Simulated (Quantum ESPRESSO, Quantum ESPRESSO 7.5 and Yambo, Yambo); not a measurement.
**Cu2O (Cuprite): G0W0 on several meshes in Yambo**

Aim: the GW shift of Cu2O (Cuprite) against the k mesh.

Main program and level: Quantum ESPRESSO 7.5 and Yambo 5.3.0; LDA and many-body steps on it, plane waves.

This is a report of a sequence of runs, with most program output left out.

The database entry behind the starting cell differs from later determinations by our own check (0.1 to 0.3 % short, probably kX units), so it need not match the best structure at ambient conditions.

In doubt: a PseudoDojo file used here is known to give poor structures and forces, which bears on pressures, cells, forces and phonons.

### Step 1. Starting point

Symmetry: Pn-3m, No. 224, cubic system. The conventional cell has a = 4.260 Å, b = 4.260 Å, c = 4.260 Å, α = 90.00°, β = 90.00°, γ = 90.00°. Nearest to Cu lie 2 O at 1.84 Å. Nearest to O lie 4 Cu at 1.84 Å. Farther neighbours and most contacts between anions are not listed.

The cell and positions come from the Crystallography Open Database and are kept as given unless a step says otherwise.

### Step 2. Empty states on the mesh, 4×4×4 mesh, 366 bands

This step: Quantum ESPRESSO 7.5; DFT, LDA, plane waves, norm-conserving pseudopotentials.

The sums over transitions need many empty states on a uniform mesh; this step solves for them.

pw.in

```
&control
  calculation = 'nscf'
  prefix = 'x'
  outdir = 'o'
  pseudo_dir = 'pseudo'
/
&system
  ibrav = 0
  nat = 6
  ntyp = 2
  ecutwfc = 76.0
  nbnd = 366
  force_symmorphic = .true.
/
&electrons
  conv_thr = 1e-9
  electron_maxstep = 80
  diago_full_acc = .true.
  diago_thr_init = 5e-6
/
ATOMIC_SPECIES
  Cu 63.546 Cu.upf
  O 15.999 O.upf
CELL_PARAMETERS angstrom
  4.2600000000 0.0000000000 0.0000000000
  0.0000000000 4.2600000000 0.0000000000
  0.0000000000 0.0000000000 4.2600000000
ATOMIC_POSITIONS crystal
  Cu 0.2500000000 0.2500000000 0.2500000000
  Cu 0.2500000000 0.7500000000 0.7500000000
  Cu 0.7500000000 0.7500000000 0.2500000000
  Cu 0.7500000000 0.2500000000 0.7500000000
  O 0.0000000000 0.0000000000 0.0000000000
  O 0.5000000000 0.5000000000 0.5000000000
K_POINTS automatic
  4 4 4 0 0 0
```

The run is started by

```sh
$ OMP_NUM_THREADS=1 mpirun -n 8 pw.x -nk 4 -in pw.in > pw.out
```

Run time: 54 s. Hardware: 8 MPI ranks of Arm Neoverse V1, shared host; peak memory 1.2 GiB.

Numbers from this step:

| Item | Value |
| --- | --- |
| gap | 0.5079 eV |
| k of the valence top | 0, 0, 0 |
| k of the conduction bottom | 0, 0, 0 |
| least direct gap | 0.5079 eV |
| k points computed | 10 |
| lowest point of the top converged band, above the valence top | 139.4170 eV |

On this mesh the gap is 0.508 eV.

The density comes from a self-consistent run that is not shown.

### Step 3. Conversion and set-up

This step: Yambo 5.3.0; conversion and set-up on LDA, plane waves, norm-conserving pseudopotentials.

The states are converted to the many-body program's format and the q mesh is built.

The run is started by

```sh
$ (cd o/x.save; p2y > p2y.log; mv SAVE ../..); yambo > setup.log
```

### Step 4. 4×4×4

G0W0 replaces the xc potential by the self-energy, built once from these orbitals. Only a window of levels is corrected, while the sums run over the empty bands that the input names.

This step: G0W0 on LDA, plane waves, norm-conserving pseudopotentials.

gw2.in

```
HF_and_locXC
gw0
dyson
ppa
em1d
rim_cut
RandQpts= 1000000
RandGvec= 1 RL
EXXRLvcs= 76 Ry
VXCRLvcs= 304 Ry
Chimod= "HARTREE"
% BndsRnXp
 1 | 175 |
%
NGsBlkXp= 10 Ry
% LongDrXp
 1 | 1 | 1 |
%
% GbndRnge
 1 | 175 |
%
DysSolver= "n"
ExtendOut
PPAPntXp= 27.21138 eV
% QPkrange
 1 | 1 | 43 | 46 |
%
```

The run is started by

```sh
$ OMP_NUM_THREADS=1 mpirun -n 8 yambo -F gw2.in -J gw2 -C gw2 > gw2.log
```

This step gave:

```yaml
g0w0_gap_on_the_points_computed: 1.359 eV
starting_gap_on_the_mesh: 0.5079 eV
k_of_the_valence_top: 0, 0, 0
k_of_the_conduction_bottom: 0, 0, 0
least_direct_g0w0_gap_on_the_computed_points: 1.359 eV
z_at_the_valence_top: 0.7342
z_at_the_conduction_bottom: 0.7426
```

The gap on the mesh goes from 0.51 eV to 1.36 eV, a correction of +0.85 eV.

### Step 5. Empty states on the mesh, 2×2×2 mesh, 175 bands

This step: Quantum ESPRESSO 7.5; DFT, LDA, plane waves, norm-conserving pseudopotentials.

pw.in: that of step 2 with these lines changed.

```diff
@@ -11,3 +11,3 @@
   ecutwfc = 76.0
-  nbnd = 366
+  nbnd = 175
   force_symmorphic = .true.
@@ -35,2 +35,2 @@
 K_POINTS automatic
-  4 4 4 0 0 0
+  2 2 2 0 0 0
```

The run is started by

```sh
$ OMP_NUM_THREADS=1 mpirun -n 8 pw.x -nk 4 -in pw.in > pw.out
```

Elapsed: 5.7 s, on 8 MPI ranks; peak memory 0.75 GiB.

This step gave:

```yaml
gap: 0.5079 eV
k_of_the_valence_top: 0, 0, 0
k_of_the_conduction_bottom: 0, 0, 0
least_direct_gap: 0.5079 eV
k_points_computed: 4
lowest_point_of_the_top_converged_band_above_the_valence_top: 72.5853 eV
```

On this mesh the gap is 0.508 eV.

### Step 6. Conversion and set-up

This step: Yambo 5.3.0; conversion and set-up on LDA, plane waves, norm-conserving pseudopotentials.

The run is started by

```sh
$ (cd o/x.save; p2y > p2y.log; mv SAVE ../..); yambo > setup.log
```

### Step 7. 2×2×2

This step: G0W0 on LDA, plane waves, norm-conserving pseudopotentials.

gw11.in

```
HF_and_locXC
gw0
dyson
ppa
em1d
rim_cut
RandQpts= 1000000
RandGvec= 1 RL
EXXRLvcs= 76 Ry
VXCRLvcs= 304 Ry
Chimod= "HARTREE"
% BndsRnXp
 1 | 175 |
%
NGsBlkXp= 10 Ry
% LongDrXp
 1 | 1 | 1 |
%
% GbndRnge
 1 | 175 |
%
DysSolver= "n"
ExtendOut
PPAPntXp= 27.21138 eV
% QPkrange
 1 | 1 | 43 | 46 |
%
```

The run is started by

```sh
$ OMP_NUM_THREADS=1 mpirun -n 8 yambo -F gw11.in -J gw11 -C gw11 > gw11.log
```

Numbers from this step:

* G0W0 gap on the points computed: 1.170 eV
* starting gap on the mesh: 0.5079 eV
* k of the valence top: 0, 0, 0
* k of the conduction bottom: 0, 0, 0
* least direct G0W0 gap on the computed points: 1.170 eV
* Z at the valence top: 0.7321
* Z at the conduction bottom: 0.7397

Against G0W0 in Yambo (4×4×4 mesh, 175 bands, screening to 136.1 eV, Godby-Needs plasmon pole), the gap moves by −0.189 eV.

### Step 8. Side by side

```csv
run,mesh,bands,screening cutoff (eV),DFT gap (eV),gap on the mesh (eV),direct (eV)
4×4×4,4×4×4,175,136.1,0.508,1.359,1.359
2×2×2,2×2×2,175,136.1,0.508,1.170,1.170
```

### Step 9. Outcome

```json
{
  "4×4×4": "1.359 eV",
  "2×2×2": "1.170 eV",
  "known limits": "not at the basis limit; d shell near the gap, gap tends to lie low; coarse k mesh"
}
```

What this shows: 2×2×2: −0.189 eV against 4×4×4. Bands and cutoff are finite, so the gap is not at the basis limit. The miss can reach some tenths of an eV and take either sign; the mesh is an error of its own. In the G0W0 runs levels were corrected at 1 k point alone, so a gap called «on the mesh» is the least over those, and an edge elsewhere would be missed. The 4×4×4 mesh is coarse for this cell, which bears on the long-range parts of exchange and screening. Mesh or cutoff lie under what a gap needs, so these runs test behaviour and cost; their gaps are not to be quoted. A d shell, filled or nearly so, lies near the gap. One-shot GW converges very slowly in bands there, not always from below, and on a semilocal start the gap tends to come out low; starts rich in exact exchange can overshoot instead.

[Paths, hosts, dates, memory and timing lines, banners, echoed tables and standing remarks are left out of the program output.]

[Logs are printed without paths, hosts, clocks, repeated set-up lines and the standing remarks that a program may print on its own settings, such as how far it seeks lower states.]

[Runs of the session that timed out or met a known fault of the program may be left out.]

[Hosts, paths, dates, database ids (printed as entryN), source tags and the programs' standing remarks are cut or masked in the printed files.]
